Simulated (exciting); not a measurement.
# CaClF (Rorisite): the F K edge from the Bethe–Salpeter equation, part 3 of 3

How far do the exchange and direct terms reshape the F K edge of CaClF (Rorisite)?

exciting sodium; X-ray absorption, core-level Bethe-Salpeter equation, exchange and statically screened direct term, Tamm-Dancoff, all-electron LAPW+lo LDA.

So far. Step 5 (Independent particles): Maxima (height): 2.2 eV (0.44), 7.8 eV (0.45), 11.5 eV (0.29), 14.6 eV (0.27) and 16.1 eV (0.25); 2 lower ones aren't listed. The spectrum differs from the singlet run by 85 % r.m.s. Moving the earlier curve by +2.6 eV leaves 43 %. The highest maximum lies at 7.8 eV (0.45), against -0.5 eV (1.00). Step 6 (Exchange alone): Maxima (height): 2.2 eV (0.43), 7.9 eV (0.45), 11.5 eV (0.29), 14.6 eV (0.27) and 16.1 eV (0.25); 2 lower ones aren't listed.

## 7. A changed run (continued)

The input has a fault: far too few empty states in the screening. The spectrum differs from the singlet run by 145 % r.m.s. Moving the earlier curve by -2.7 eV leaves 62 %. The highest maximum lies at -3.1 eV (1.85), against -0.5 eV (1.00). The first bright state moves from -0.81 to -3.46 eV. Too few states underscreen, so the attraction is too strong.

```tsv
E (eV)	first run	this run
-6.0	0.01	0.06
-5.0	0.02	0.13
-4.0	0.03	0.56
-3.0	0.05	1.82
-2.0	0.12	0.35
-1.0	0.63	0.17
0.0	0.70	0.15
1.0	0.30	0.15
2.0	0.21	0.21
3.0	0.26	0.21
4.0	0.29	0.18
5.0	0.34	0.13
6.0	0.32	0.08
7.0	0.17	0.07
8.0	0.12	0.10
9.0	0.16	0.11
10.0	0.19	0.07
11.0	0.11	0.08
12.0	0.11	0.13
13.0	0.21	0.09
14.0	0.15	0.07
15.0	0.14	0.05
16.0	0.09	0.06
17.0	0.11	0.05
18.0	0.09	0.05
19.0	0.08	0.03
```

## 8. A changed run

In this try the input is made faulty on purpose, to show what that does.

input.xml

```
<input>
  <title>CaClF</title>
  <structure speciespath="." autormt="false" epslat="1.0e-5">
    <crystal>
      <basevect>7.3585935279 0.0000000000 0.0000000000</basevect>
      <basevect>0.0000000000 7.3585935279 0.0000000000</basevect>
      <basevect>0.0000000000 0.0000000000 12.8841527153</basevect>
    </crystal>
    <species speciesfile="Ca.xml" rmt="2.464">
      <atom coord="0.0000000000 0.5000000000 0.8038000000"/>
      <atom coord="0.5000000000 0.0000000000 0.1962000000"/>
    </species>
    <species speciesfile="Cl.xml" rmt="2.300">
      <atom coord="0.0000000000 0.5000000000 0.3568000000"/>
      <atom coord="0.5000000000 0.0000000000 0.6432000000"/>
    </species>
    <species speciesfile="F.xml" rmt="1.866">
      <atom coord="0.5000000000 0.5000000000 0.0000000000"/>
      <atom coord="0.0000000000 0.0000000000 0.0000000000"/>
    </species>
  </structure>
  <groundstate do="skip" xctype="LDA_PW" ngridk="4 4 3" rgkmax="7" gmaxvr="14" nempty="8" swidth="0.001" maxscl="100" epsengy="1e-5"/>
  <xs xstype="BSE" ngridk="3 3 1" ngridq="3 3 1" vkloff="0 0 0" rgkmax="7" nempty="50" gqmax="3" lmaxapwwf="5" lmaxemat="2" broad="0.01654" tevout="true">
    <energywindow intv="23.578 25.195" points="439"/>
    <screening screentype="full" nempty="76"/>
    <BSE xas="true" xasspecies="3" xasatom="1" xasedge="K" bsetype="singlet" nstlxas="1 46"/>
    <qpointset>
      <qpoint>0 0 0</qpoint>
    </qpointset>
    <plan>
      <doonly task="xsgeneigvec"/>
      <doonly task="writepmatxs"/>
      <doonly task="scrgeneigvec"/>
      <doonly task="scrwritepmat"/>
      <doonly task="screen"/>
      <doonly task="scrcoulint"/>
      <doonly task="exccoulint"/>
    </plan>
  </xs>
</input>
```

input.xml for the last start (plan only)

```
  <plan>
    <doonly task="bse"/>
  </plan>
```

The run is started by

```console
OMP_NUM_THREADS=1 mpirun -n 2 exciting
OMP_NUM_THREADS=2 exciting
```

Numbers of over 12 decimals in the logs are rounded to 6 here.

What it wrote:

```text
| EXCITING SODIUM started for task xsgeneigvec ( 301)                          =
One-shot GS runs for BSE calculations
One-shot GS runs for k+qmt/2 grids
Info(xsgeneigvec): Generating eigenvectors for Q-point      1
Info(xsgeneigvec): Generation of eigenvectors finished
| EXCITING SODIUM started for task writepmatxs ( 320)                          =
Info(writepmatxs): Momentum matrix elements finished
| EXCITING SODIUM started for task scrgeneigvec ( 401)                         =
One-shot GS runs for BSE calculations
One-shot GS runs for k+qmt/2 grids
[...]
Info(setup_bse_block): Setting up RR part of hamiltonian
Info(setup_bse_block): Singlet spin state
Info(bse): Diagonalizing RR Hamiltonian (TDA)
Info(bse): Invoking Lapack routine ZHEEVR
       828 eigen solutions found in the interval:
         i1=       1 i2=     828
Info(bse): Writing excition energies and oscillator strengths to text file.
Info(makespectrum_dist): Making spectrum using formula for coupling with time reversed AR basis.
Info(makespectrum_dist): Using formalism for vanishing momentum transfer.
Info(writederived): Writing quantities derived from the macroscopic dielectric function.
Info(bselauncher): Spectrum finished for iqmt=  1
Info(bselauncher): All done for BSE type singlet
```

The job ended after 6.5 min (2 MPI ranks of Arm Neoverse V1, shared host).

Wall time by task: xsgeneigvec 7.4 s, writepmatxs 5.4 s, scrgeneigvec 6.5 s, scrwritepmat 4.4 s, screen 38 s, scrcoulint 46 s, exccoulint 4.6 min, bse 1.5 s.

The input has a fault: a coarse mesh through the zone centre samples only symmetric points. In all it changes the k mesh from 4×4×2 to 3×3×1 and mesh offset from shifted to 0 0 0. Against the singlet run the r.m.s. difference is 27 %. The highest maximum lies at -0.9 eV (0.92), against -0.5 eV (1.00). The first bright state moves from -0.81 to -1.13 eV. The lowest bare transition of this run lies at 0.00 eV, against 0.27. A coarse mesh samples few band energies, and it inflates the long-range part of the attraction. Symmetric points repeat the same band energies.

```tsv
E (eV)	first run	this run
-5.0	0.02	0.02
-4.0	0.03	0.03
-3.0	0.05	0.06
-2.0	0.12	0.17
-1.0	0.63	0.87
0.0	0.70	0.59
1.0	0.30	0.30
2.0	0.21	0.20
3.0	0.26	0.20
4.0	0.29	0.17
5.0	0.34	0.39
6.0	0.32	0.35
7.0	0.17	0.31
8.0	0.12	0.22
9.0	0.16	0.16
10.0	0.19	0.11
11.0	0.11	0.08
12.0	0.11	0.08
13.0	0.21	0.18
14.0	0.15	0.21
15.0	0.14	0.10
16.0	0.09	0.07
17.0	0.11	0.12
18.0	0.09	0.12
19.0	0.08	0.08
```

## 9. From independent particles to the full kernel

```tsv
level	curve passes 0.15 (eV)	highest maximum (eV)	its height
IP	1.0	7.8	0.45
RPA	1.0	7.9	0.45
singlet	-1.8	-0.5	1.00
```

```tsv
E (eV)	IP	RPA	singlet
-4.0	0.01	0.01	0.03
-3.0	0.01	0.01	0.05
-2.0	0.01	0.01	0.12
-1.0	0.02	0.02	0.63
0.0	0.05	0.04	0.70
1.0	0.16	0.16	0.30
2.0	0.43	0.42	0.21
3.0	0.35	0.35	0.26
4.0	0.22	0.22	0.29
5.0	0.20	0.20	0.34
6.0	0.21	0.21	0.32
7.0	0.33	0.33	0.17
8.0	0.44	0.44	0.12
9.0	0.23	0.23	0.16
10.0	0.17	0.17	0.19
11.0	0.25	0.25	0.11
12.0	0.22	0.23	0.11
13.0	0.12	0.12	0.21
14.0	0.22	0.22	0.15
15.0	0.24	0.24	0.14
16.0	0.25	0.25	0.09
17.0	0.17	0.17	0.11
18.0	0.19	0.19	0.09
19.0	0.19	0.19	0.08
```

## 10. Outcome

- absorber and edge: F K, atom 5
- surroundings: 4 Ca at 2.36 Å (tetrahedral, site symmetry -4m2)
- first bright state: -0.81 eV from the Kohn–Sham onset, on this mesh
- highest maximum: -0.5 eV
- cost of the BSE run: 29 min on 2 MPI ranks of Arm Neoverse V1, shared host; the last task ran on as many threads

Is a core exciton bound? Yes on this mesh: the first bright state (over 5 % of the brightest) lies at -0.81 eV from the Kohn–Sham onset and at -1.08 eV from the lowest bare transition of its own mesh; weaker or dark states reach down to -1.14 eV. Exchange alone changes the independent-particle spectrum by 1.5 % r.m.s. With 32 k points the binding energies are rough, and fine structure above the first lines is partly noise of the mesh. The kernel cutoff is low for a compact core orbital, so the effect of exchange is a lower bound. The zero comes from the unshifted 4×4×3 ground-state mesh; it is exact only where the band minimum lies on that mesh. The Kohn–Sham onset, 654 eV, is no photon energy: the scale needs a rigid shift. Bands and screening come from semilocal DFT, whose small gap overscreens. Vibrations and energy-dependent lifetimes are left out. The structure is a published determination, not relaxed.

[Banner, clock and machine lines of the logs are left out without a mark of their own.]

[Logs are printed without paths, hosts, clocks, repeated set-up lines and the standing remarks that a program may print on its own settings, such as how far it seeks lower states.]

[Hosts, paths, dates, database ids (printed as entryN), source tags and the programs' standing remarks are cut or masked in the printed files.]
